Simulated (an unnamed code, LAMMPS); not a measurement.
# Liquid K(F,Br) at 930 K (94 atoms): cost and accuracy of settings

Aim: see how far forces, energy, pressure and gap of liquid K(F,Br) at 930 K (94 atoms) move when the settings change, and what each change costs. A setting counts as converged where the r.m.s. difference of forces stays under 1 % of the r.m.s. force.

Method: Kohn-Sham DFT, PBE, PAW (set soft_2), plane waves, in the unnamed code.

### Step 1. The structure

The cell holds 94 atoms: 47 K, 18 F and 29 Br. Its edges and angles: a = 15.225 Å, b = 15.225 Å, c = 15.225 Å, α = 90.0°, β = 90.0°, γ = 90.0°. 94 atoms (47 K, 18 F, 29 Br) placed at random at 2.12 g/cm³, melted at 1800 K for 10 ps at fixed volume with the Lennard-Jones and Coulomb ion parameters for SPC/E (Joung and Cheatham, J. Phys. Chem. B 112, 9020 (2008)), full charges. Snapshot at the end of a hold of 20 ps at 930 K and fixed volume.

Before any run, some limits are plain. The starting topology of bonds comes from the classical model, and needn't be the one that DFT or experiment would give. The ion parameters were fitted for water, not for melts, so the starting structure of this cell may lie well off the real melt's. Only the Γ point is sampled, in a cell whose shortest periodic width is 15 Å.

### Step 2. The classical run that made the cell

A classical potential makes the cell.

This step: classical MD, Lennard-Jones and Coulomb ion parameters for SPC/E (Joung and Cheatham, J. Phys. Chem. B 112, 9020 (2008)), full charges (LAMMPS 22 Jul 2025 - Update 4).

The input, in.lmp:

```
# melt-quench of K47F18Br29
units metal
atom_style charge
boundary p p p
region box block 0 15.2246 0 15.2246 0 15.2246
create_box 3 box
mass 1 39.0983   # K
mass 2 18.9984   # F
mass 3 79.9040   # Br
create_atoms 1 random 47 495313 NULL overlap 2.2 maxtry 2000
create_atoms 2 random 18 495320 NULL overlap 2.2 maxtry 2000
create_atoms 3 random 29 495327 NULL overlap 2.2 maxtry 2000
pair_style lj/cut/coul/long 9.0
pair_modify mix arithmetic tail yes
pair_coeff 1 1 0.018634 2.8384   # K
pair_coeff 2 2 0.000321 4.0215   # F
pair_coeff 3 3 0.001169 4.9017   # Br
set type 1 charge 1
set type 2 charge -1
set type 3 charge -1
kspace_style pppm 1.0e-4
neigh_modify delay 0 every 1 check yes
thermo_style custom step time temp pe press density
thermo_modify norm yes
timestep 0.002
thermo 100
min_style cg
minimize 1e-4 1e-4 200 2000
reset_timestep 0
velocity all create 1800 495314 mom yes dist gaussian
fix lim all nve/limit 0.05
fix lan all langevin 1800 1800 0.2 495315 zero yes
thermo 500
run 1000 post no
# [... 10 lines left out ...]
compute msd all msd com yes
thermo 2500
fix md all nvt temp 930 930 0.2
run 10000 post no
print "== T930: mean square displacement over the hold $(c_msd[4]:%.2f) A^2"
unfix md
uncompute msd
write_dump all custom T930.dump id type xs ys zs modify sort id
```

The run is started by

```
$ lmp -in in.lmp -log none -nocite
```

Numbers of over 12 decimals in the logs are rounded to 6 here.

Log:

```text
LAMMPS (22 Jul 2025 - Update 4)
Created orthogonal box = (0 0 0) to (15.2246 15.2246 15.2246)
Created 47 atoms
Created 18 atoms
Created 29 atoms
PPPM initialization ...
  G vector (1/distance) = 0.30551746
  grid = 10 10 10
  estimated relative force accuracy = 7.9972722e-05
   Step          Time           Temp          PotEng         Press         Density
         0   0              0              2.3737931      617885.64      2.116
       100   0.2            0             -3.6877668     -3082.714       2.116
       101   0.202          0             -3.6880208     -3080.0989      2.116
Minimization stats:
  Stopping criterion = energy tolerance
  Energy initial, next-to-last, final =
      2.37379308166915  -3.68776681175507  -3.68802078695628
  Force two-norm initial, final = 603.98222 0.45401504
  Iterations, force evaluations = 101 121
[... 8 lines left out ...]
      2499   4.998          1828.0507     -3.4245669      17741.768      2.116
      3332   6.664          2040.0384     -3.4628616      16330.847      2.116
      4165   8.33           1579.5502     -3.426849       15918.746      2.116
      4998   9.996          1806.4864     -3.4481184      16337.763      2.116
[... 2 lines left out ...]
   Step          Time           Temp          PotEng         Press         Density
[... 5 lines left out ...]
   Step          Time           Temp          PotEng         Press         Density
[... 2 lines left out ...]
     12500   25             1102.3539     -3.5897893      341.96906      2.116
     15000   30             890.48207     -3.5784342      4820.3792      2.116
     17500   35             965.69792     -3.5659811      1566.2738      2.116
     18500   37             954.45678     -3.5679125      4938.071       2.116
== T930: mean square displacement over the hold 17.20 A^2
```

### Step 3. Plane-wave single point

The first run fixes the reference, at a cutoff of 420 eV.

The input, input.yaml:

```yaml
crystal:
  lattice:
    - [15.2246, 0.0, 0.0]
    - [0.0, 15.2246, 0.0]
    - [0.0, 0.0, 15.2246]
  atoms:
    - { symbol: K, position: [0.25067, 0.93041, 0.82544] }
    - { symbol: K, position: [0.77427, 0.0636, 0.92406] }
    - { symbol: K, position: [0.08452, 0.85267, 0.53734] }
    - { symbol: K, position: [0.80777, 0.86156, 0.67825] }
    - { symbol: K, position: [0.36324, 0.33505, 0.70517] }
    - { symbol: K, position: [0.86134, 0.48851, 0.87514] }
    - { symbol: K, position: [0.63133, 0.49417, 0.26153] }
    - { symbol: K, position: [0.04837, 0.2474, 0.0125] }
    - { symbol: K, position: [0.01036, 0.12801, 0.43367] }
    - { symbol: K, position: [0.30621, 0.53876, 0.76123] }
    - { symbol: K, position: [0.49958, 0.22495, 0.33203] }
    - { symbol: K, position: [0.66658, 0.29997, 0.93208] }
    - { symbol: K, position: [0.3438, 0.21616, 0.98594] }
    - { symbol: K, position: [0.44929, 0.50361, 0.98793] }
    - { symbol: K, position: [0.88059, 0.64713, 0.41829] }
    - { symbol: K, position: [0.336, 0.81823, 0.03582] }
    - { symbol: K, position: [0.52329, 0.46342, 0.58219] }
    - { symbol: K, position: [0.96151, 0.97135, 0.25012] }
    - { symbol: K, position: [0.06995, 0.48608, 0.60346] }
    - { symbol: K, position: [0.31049, 0.104, 0.5954] }
    - { symbol: K, position: [0.74928, 0.1032, 0.39331] }
    - { symbol: K, position: [0.67604, 0.61519, 0.58028] }
    - { symbol: K, position: [0.65701, 0.03912, 0.60784] }
    - { symbol: K, position: [0.01594, 0.69558, 0.80388] }
    - { symbol: K, position: [0.95775, 0.41058, 0.27276] }
    - { symbol: K, position: [0.66902, 0.79636, 0.86859] }
    - { symbol: K, position: [0.65082, 0.85347, 0.36354] }
    - { symbol: K, position: [0.76065, 0.17011, 0.15131] }
    - { symbol: K, position: [0.60486, 0.30693, 0.69981] }
    - { symbol: K, position: [0.50588, 0.65063, 0.36457] }
    - { symbol: K, position: [0.24869, 0.47302, 0.21398] }
    - { symbol: K, position: [0.16799, 0.44626, 0.95105] }
    - { symbol: K, position: [0.09929, 0.71228, 0.1047] }
    - { symbol: K, position: [0.19376, 0.17977, 0.17995] }
    - { symbol: K, position: [0.82903, 0.59189, 0.15237] }
    - { symbol: K, position: [0.79078, 0.86992, 0.14122] }
    - { symbol: K, position: [0.81367, 0.36482, 0.68961] }
    - { symbol: K, position: [0.55429, 0.98157, 0.89082] }
    - { symbol: K, position: [0.299, 0.60301, 0.50722] }
    - { symbol: K, position: [0.57585, 0.99153, 0.1066] }
    - { symbol: K, position: [0.3627, 0.959, 0.3355] }
    - { symbol: K, position: [0.49504, 0.77951, 0.67413] }
    - { symbol: K, position: [0.77056, 0.39879, 0.45163] }
    - { symbol: K, position: [0.07518, 0.92599, 0.95404] }
    - { symbol: K, position: [0.28294, 0.34755, 0.47238] }
    - { symbol: K, position: [0.09359, 0.29125, 0.71423] }
    - { symbol: K, position: [0.61278, 0.55549, 0.83021] }
    - { symbol: F, position: [0.23862, 0.2618, 0.6225] }
    - { symbol: F, position: [0.48607, 0.621, 0.57416] }
    - { symbol: F, position: [0.19549, 0.31264, 0.06267] }
    - { symbol: F, position: [0.15867, 0.78009, 0.94023] }
    - { symbol: F, position: [0.68006, 0.7215, 0.72845] }
    - { symbol: F, position: [0.05402, 0.44958, 0.77935] }
    - { symbol: F, position: [0.32061, 0.45637, 0.62127] }
    - { symbol: F, position: [0.76261, 0.01254, 0.25222] }
    - { symbol: F, position: [0.68646, 0.91628, 0.98215] }
    - { symbol: F, position: [0.38294, 0.94548, 0.9477] }
    - { symbol: F, position: [0.32224, 0.4268, 0.89642] }
    - { symbol: F, position: [0.50187, 0.45009, 0.74838] }
    - { symbol: F, position: [0.6879, 0.96384, 0.77288] }
    - { symbol: F, position: [0.61961, 0.53279, 0.438] }
    - { symbol: F, position: [0.81543, 0.4954, 0.31909] }
    - { symbol: F, position: [0.68862, 0.42408, 0.59418] }
    - { symbol: F, position: [0.64463, 0.15269, 0.01848] }
    - { symbol: F, position: [0.71378, 0.4027, 0.81961] }
    - { symbol: Br, position: [0.88605, 0.62284, 0.63446] }
    - { symbol: Br, position: [0.00426, 0.50069, 0.08659] }
    - { symbol: Br, position: [0.49213, 0.14691, 0.77781] }
    - { symbol: Br, position: [0.63179, 0.85314, 0.54931] }
    - { symbol: Br, position: [0.70025, 0.27583, 0.30318] }
    - { symbol: Br, position: [0.46595, 0.8104, 0.22314] }
    - { symbol: Br, position: [0.39903, 0.11957, 0.14114] }
    - { symbol: Br, position: [0.45048, 0.73769, 0.85998] }
    - { symbol: Br, position: [0.70047, 0.69618, 0.25886] }
    - { symbol: Br, position: [0.99972, 0.32191, 0.52006] }
    - { symbol: Br, position: [0.42141, 0.4524, 0.31925] }
    - { symbol: Br, position: [0.92202, 0.03587, 0.06287] }
    - { symbol: Br, position: [0.54554, 0.04021, 0.38568] }
    [... 10 atom lines left out ...]
    - { symbol: Br, position: [0.64147, 0.49204, 0.05493] }
    - { symbol: Br, position: [0.8957, 0.95091, 0.46835] }
    - { symbol: Br, position: [0.01428, 0.9242, 0.7308] }
    - { symbol: Br, position: [0.86017, 0.66634, 0.92455] }
    - { symbol: Br, position: [0.18105, 0.67534, 0.67413] }
    - { symbol: Br, position: [0.22953, 0.14631, 0.39703] }
kpoints:
  mp_grid: { grid: [1, 1, 1] }
hamiltonian:
  xc: pbe
scf:
  occupations: { method: gaussian, width: 0.025 }
output:
  forces: true
  stress: true
  populations: true
  dos:
    method: { smearing: { sigma: 0.15 } }
    de: 0.1
    projected: { site_lists: { Br: [Br], F: [F], K: [K] } }
  eigenvalues: true
  bader: true
  write_density: true
  write_potential: true
  volumetric_format: npy
```

The run is started by

```
$ dft run input.yaml --threads 8 --pin off --max-ram 15872MiB --backend cpu --events-out ev --progress --plain --runs-dir out
```

Log:

```text
Engine: dft, x86_64-unknown-linux-gnu
Pseudopotentials: kind: paw
Pseudopotential: K, paw, valence charge 9, recommended cutoff 420 eV (normal), K.paw
Pseudopotential: F, paw, valence charge 7, recommended cutoff 420 eV (normal), F.paw
Pseudopotential: Br, paw, valence charge 7, recommended cutoff 420 eV (normal), Br.paw
[... 5 lines on functional and potentials left out ...]
Crystal: 94 atoms, lattice volume = 3528.886 Å³
Basis set: ecut = 420 eV, 68891 PW (Γ), exchange–correlation on 216×216×216 points (8 copies of the dense FFT grid, shifted against one another)
Bands: 470, of which v1, the nominal top of the filled ones, is band 376 counted from 1 (375 counted from 0)
Symmetry: 1 space group operations
Space group: P1 (ITA 1), of the structure as read, at distance tolerance 1.5e-4 Å
k-points: 1
[... 7 lines on functional and potentials left out ...]
Initial density: superposition of atomic densities (neutral atoms: chi_scale 0, normalization atom), corrected by the library's trained network
Initial wavefunctions: pseudopotential atomic-orbital guess
Functional: x = pbe(κ = 0.804, μ = 0.219515), c = pbe(β = 0.066725)
SCF iter   1: F=—  HF=-167671.078235 eV  |F-HF|=—  |Δ(HF+E_count)|=         —  Δρ=8.26e-4  dr2=8.02e-2  ethr=1.77e-3  ⟨swp⟩=7.0  Hψ=1965  notcnv=0  defer=72
preconditioner: auto → Resta (q_TF=auto, 2.109 Å⁻¹)  ε∞=2.4  [insulator: Δε(μ)=3.200 eV  Ē_g=13.197 eV  σ=0.025 eV  W_gap=1.00  n_scr=586 (ndim 8)  ℏωp=15.6 eV  f_vac=0.232  D(μ)=0.00/eV (n_scr^D=0)  ε∞_Penn≈2.4]
SCF iter   2: F=—  HF=-167671.072440 eV  |F-HF|=—  |Δ(HF+E_count)|=   5.80e-3  Δρ=4.32e-4  dr2=1.52e-2  ethr=1.07e-5  ⟨swp⟩=2.0  Hψ=874  notcnv=0  defer=87
SCF iter   3: F=—  HF=-167671.071952 eV  |F-HF|=—  |Δ(HF+E_count)|=   4.88e-4  Δρ=3.23e-4  dr2=4.36e-3  ethr=2.03e-6  ⟨swp⟩=2.0  Hψ=718  notcnv=0  defer=87
SCF iter   4: F=—  HF=-167671.071472 eV  |F-HF|=—  |Δ(HF+E_count)|=   4.80e-4  Δρ=1.32e-4  dr2=7.25e-4  ethr=5.79e-7  ⟨swp⟩=2.0  Hψ=715  notcnv=0  defer=87
SCF iter   5: F=—  HF=-167671.071457 eV  |F-HF|=—  |Δ(HF+E_count)|=   1.55e-5  Δρ=3.09e-5  dr2=5.14e-5  ethr=9.64e-8  ⟨swp⟩=2.0  Hψ=709  notcnv=0  defer=87
SCF iter   6: F=—  HF=-167671.075723 eV  |F-HF|=—  |Δ(HF+E_count)|=   4.27e-3  Δρ=1.86e-5  dr2=9.63e-6  ethr=6.84e-9  ⟨swp⟩=2.0  Hψ=803  notcnv=0  defer=87
SCF iter   7: F=—  HF=-167671.075726 eV  |F-HF|=—  |Δ(HF+E_count)|=   2.65e-6  Δρ=1.10e-5  dr2=3.00e-6  ethr=1.28e-9  ⟨swp⟩=2.0  Hψ=711  notcnv=0  defer=87
SCF iter   8: F=—  HF=-167671.075726 eV  |F-HF|=—  |Δ(HF+E_count)|=   3.60e-8  Δρ=1.89e-6  dr2=1.39e-7  ethr=3.99e-10  ⟨swp⟩=2.0  Hψ=708  notcnv=0  defer=87
SCF iter   9: F=-167671.075726 eV  HF=-167671.075726 eV  |F-HF|=2.56e-8  |Δ(HF+E_count)|=   1.89e-7  Δρ=1.34e-6  dr2=4.39e-8  ethr=1.33e-11  ⟨swp⟩=23.0  Hψ=4211  notcnv=0
SCF 1 converged in 9 iterations: F = -167671.075726 eV  dr2 = 4.39e-8
  greatest PAW one-centre occupation: 0.988 electrons in one spin orbital (limit 2), on the K atom at site 26 (counted from 0), in its partial waves of l = 0
WARN: The input density's exchange-correlation potential varies sharply where the density is thin. Do not read a vacuum level from v_tot or v_xc, or from such a field of the output density. On a cell that repeats whose density bears no net charge and no dipole along the vacuum's axis use v_es (v_loc + v_h of the components); [...]
SCF converged after 9 iterations
Free energy (F): -167671.075726 eV
Harris-Foulkes:  -167671.075726 eV  (|F-HF|=2.56e-8)
Internal energy: -167671.075726 eV  (E = F + TS)
E sigma→0 (E₀):  -167671.075726 eV
Fermi energy:    2.151692 eV
--- Per-component energies (eV) ---
  E_band       = -7430.010941
  E_kinetic    = 19534.345510
  E_local      = -61704.117892  (includes V_loc(G=0)·N_el)
  E_nonlocal   = 3945.438101
  E_hartree    = 23148.458997
  E_xc         = -15492.347047
  E_vxc        = -12633.255465  (∫ρ·V_xc dr)
  E_paw        = -105497.789629  (= ΣΔE_a)
  E_vpaw       = -2869.382502  (= ΣTr[D̂ρ^β])
  E_aug_tail   = 0.036778  (compensation charges beyond the density's cutoff)
  E_ewald      = -31605.100545
  E_smearing   = -0.000000  (= −TS)
  E_closure    = -0.000000  (closes the sum)
  Σ components = -167671.075726   (vs F -167671.075726, Δ=0.00e0)
--- Forces (eV/Å), atoms counted from 1 ---
  atom   1  K      0.38503021    -0.21598647     0.14491779
  atom   2  K     -0.19317566    -0.20069677    -0.34241061
  atom   3  K     -0.01146431    -0.04717104     0.29774364
  atom   4  K     -0.20237907    -0.13031650     0.11431264
  atom   5  K      0.25391906    -0.56260956     0.48240001
  atom   6  K      0.26850174    -1.11943675    -0.17240899
  atom   7  K      0.25222074    -0.32353701     0.64186844
  atom   8  K     -0.05828260    -0.22680876     0.02708023
  atom   9  K      0.23998563     0.29973662     0.26205506
  atom  10  K      0.37345623     0.10633064     0.24777976
  atom  11  K     -0.22560385     0.25300049    -0.14595349
  atom  12  K     -0.03430383    -0.24368094     0.33979282
  atom  13  K     -0.38457951     0.28150734    -0.76191558
  atom  14  K     -0.67021984     0.00569335    -0.21853920
[...]
atom  93  Br    -0.20899429     0.00679300    -0.27157991
  atom  94  Br     0.00662585    -0.06685598    -0.11068142
  max |Σ_I F_I| component: 1.03e-5 eV/Å
--- Stress (GPa, compression-positive) ---
       -0.455800      -0.055211      -0.160815
       -0.055211      -0.366242      -0.046402
       -0.160815      -0.046402      -0.261043
  P = ⅓ Tr σ = -0.3610 GPa (-3.610 kbar)
--- Band table (eV) ---
  k-point 0: bands = ["-29.0989", "-28.7877", "-28.7478", "-28.6358", [... 454 levels ...], "7.5538", "7.5655", "7.5960", "7.6052", "7.6193", "7.6438", "7.6757", "7.6983", "7.7305", "7.7342", "7.7525", "7.7652"]
--- Löwdin populations: 94 sites ---
  site symbol       q [e]
     0      K      8.1857
     1      K      8.1900
     2      K      8.2326
[...]
93     Br      7.6797
  spilling = 0.004263 (of n_electrons = 752.000000)
--- Bader charges: 94 sites ---
  site symbol  charge [e]  shift [e]
     0      K      0.8800     0.0000
     1      K      0.8628     0.0000
     2      K      0.8562     0.0000
[...]
93     Br     -0.8506     0.0000
  estimated error of the sums over rays = 2.7e-4 e
```

The job ended after 88 s (8 threads of Intel Xeon 6975P-C (Granite Rapids), shared host; peak memory 4.6 GiB).

The program notes that the exchange-correlation potential is rough where the density is thin.

The run gave:

| Quantity | Value |
| --- | --- |
| free energy | -167671.0757 eV |
| free energy per atom | -1783.7348 eV/atom |
| SCF cycles | 9 |
| pressure | -0.361 GPa |
| r.m.s. force component | 0.2905 eV/Å |
| longest force | 1.243 eV/Å |
| Fermi energy | 2.152 eV |
| gap (highest filled to lowest empty level) | 3.214 eV |
| spilling of the projection | 0.004263 |

The r.m.s. force component of 0.29 eV/Å and the pressure of -0.36 GPa set the scale for the differences below.

### Step 4. Cutoff 200 eV

A lower cutoff means fewer plane waves; the question is what that does to the forces. It goes from 420 to 200 eV.

Changes to input.yaml since step 3:

```diff
@@ -16,3 +16,3 @@
   stress: true
-  populations: true
+  populations: intrinsic
   dos:
@@ -22,5 +22,3 @@
   eigenvalues: true
-  bader: true
-  write_density: true
-  write_potential: true
-  volumetric_format: npy
+basis:
+  ecutwfc: "200 eV"
```

Log:

```text
Warning: basis.ecutwfc = 200 eV is below the records' recommended 420 eV, and the density's cutoff is lower with it unless basis.ecutrho_ratio is high enough to keep the records' density cutoff: compare with a run at a higher cutoff
[...]
Crystal: 94 atoms, lattice volume = 3528.886 Å³
Basis set: ecut = 200 eV, 22743 PW (Γ), exchange–correlation on 144×144×144 points (8 copies of the dense FFT grid, shifted against one another)
Bands: 470, of which v1, the nominal top of the filled ones, is band 376 counted from 1 (375 counted from 0)
Symmetry: 1 space group operations
[...]
k-points: 1
[...]
SCF iter   1: F=—  HF=-167437.932608 eV  |F-HF|=—  |Δ(HF+E_count)|=         —  Δρ=7.41e-2  dr2=7.61e1  ethr=1.77e-3  ⟨swp⟩=7.0  Hψ=1962  notcnv=0  defer=64
[...]
SCF iter  11: F=-167414.197184 eV  HF=-167414.197184 eV  |F-HF|=3.78e-9  |Δ(HF+E_count)|=   4.99e-8  Δρ=7.29e-7  dr2=1.55e-8  ethr=1.33e-11  ⟨swp⟩=4.0  Hψ=1175  notcnv=0
SCF 1 converged in 11 iterations: F = -167414.197184 eV  dr2 = 1.55e-8
[...]
SCF converged after 11 iterations
Free energy (F): -167414.197184 eV
[...]
Internal energy: -167414.197184 eV  (E = F + TS)
E sigma→0 (E₀):  -167414.197184 eV
Fermi energy:    2.161741 eV
[...]
--- Forces (eV/Å), atoms counted from 1 ---
  atom   1  K      0.32491452    -0.24767677     0.10449318
  atom   2  K     -0.11719667    -0.21945882    -0.46506994
  atom   3  K     -0.02113507    -0.04092001     0.29654992
  atom   4  K     -0.16127171    -0.19137683     0.07689084
  atom   5  K      0.15146650    -0.40325809     0.36126771
  atom   6  K      0.32133655    -1.11717045    -0.14941835
  atom   7  K      0.24445607    -0.33699140     0.56340605
  atom   8  K     -0.09927437    -0.24009229     0.00877367
  atom   9  K      0.24228785     0.30387461     0.27027123
  atom  10  K      0.38473632     0.15273268     0.21342807
  atom  11  K     -0.22649137     0.26552751    -0.14755802
  atom  12  K     -0.01849424    -0.16654862     0.27730206
  atom  13  K     -0.38362466     0.28906223    -0.78898697
  atom  14  K     -0.63763512     0.03220814    -0.18622858
[...]
atom  93  Br    -0.19802703    -0.01064179    -0.25916628
  atom  94  Br     0.00317647    -0.05862742    -0.10555812
  max |Σ_I F_I| component: 6.41e-4 eV/Å
--- Stress (GPa, compression-positive) ---
       -0.439045      -0.043002      -0.191093
       -0.043002      -0.343065      -0.025883
       -0.191093      -0.025883      -0.209069
  P = ⅓ Tr σ = -0.3304 GPa (-3.304 kbar)
--- Band table (eV) ---
[...]
--- intrinsic populations: 94 sites ---
  site symbol       q [e]
     0      K      8.1708
     1      K      8.1779
     2      K      8.2248
[...]
93     Br      7.7398
  spilling = 0.000000 (of n_electrons = 752.000000)
```

Elapsed: 9.7 s, on 8 threads; peak memory 1.8 GiB; 66 s of CPU time.

The program notes that the cutoff lies under the one recommended for these potentials.

Forces differ from the reference by 58 meV/Å r.m.s., 20 % of their size, far over a tolerance of 1 %; the energy by +2733 meV/atom, the pressure by +0.031 GPa and the gap by +0.044 eV. The setting is coarser than the default on purpose.

[end of part 1 of 3]

[Logs are printed without paths, hosts, clocks, repeated set-up lines and the standing remarks that a program may print on its own settings, such as how far it seeks lower states.]

[Hosts, paths, dates, database ids (printed as entryN), source tags and the programs' standing remarks are cut or masked in the printed files.]
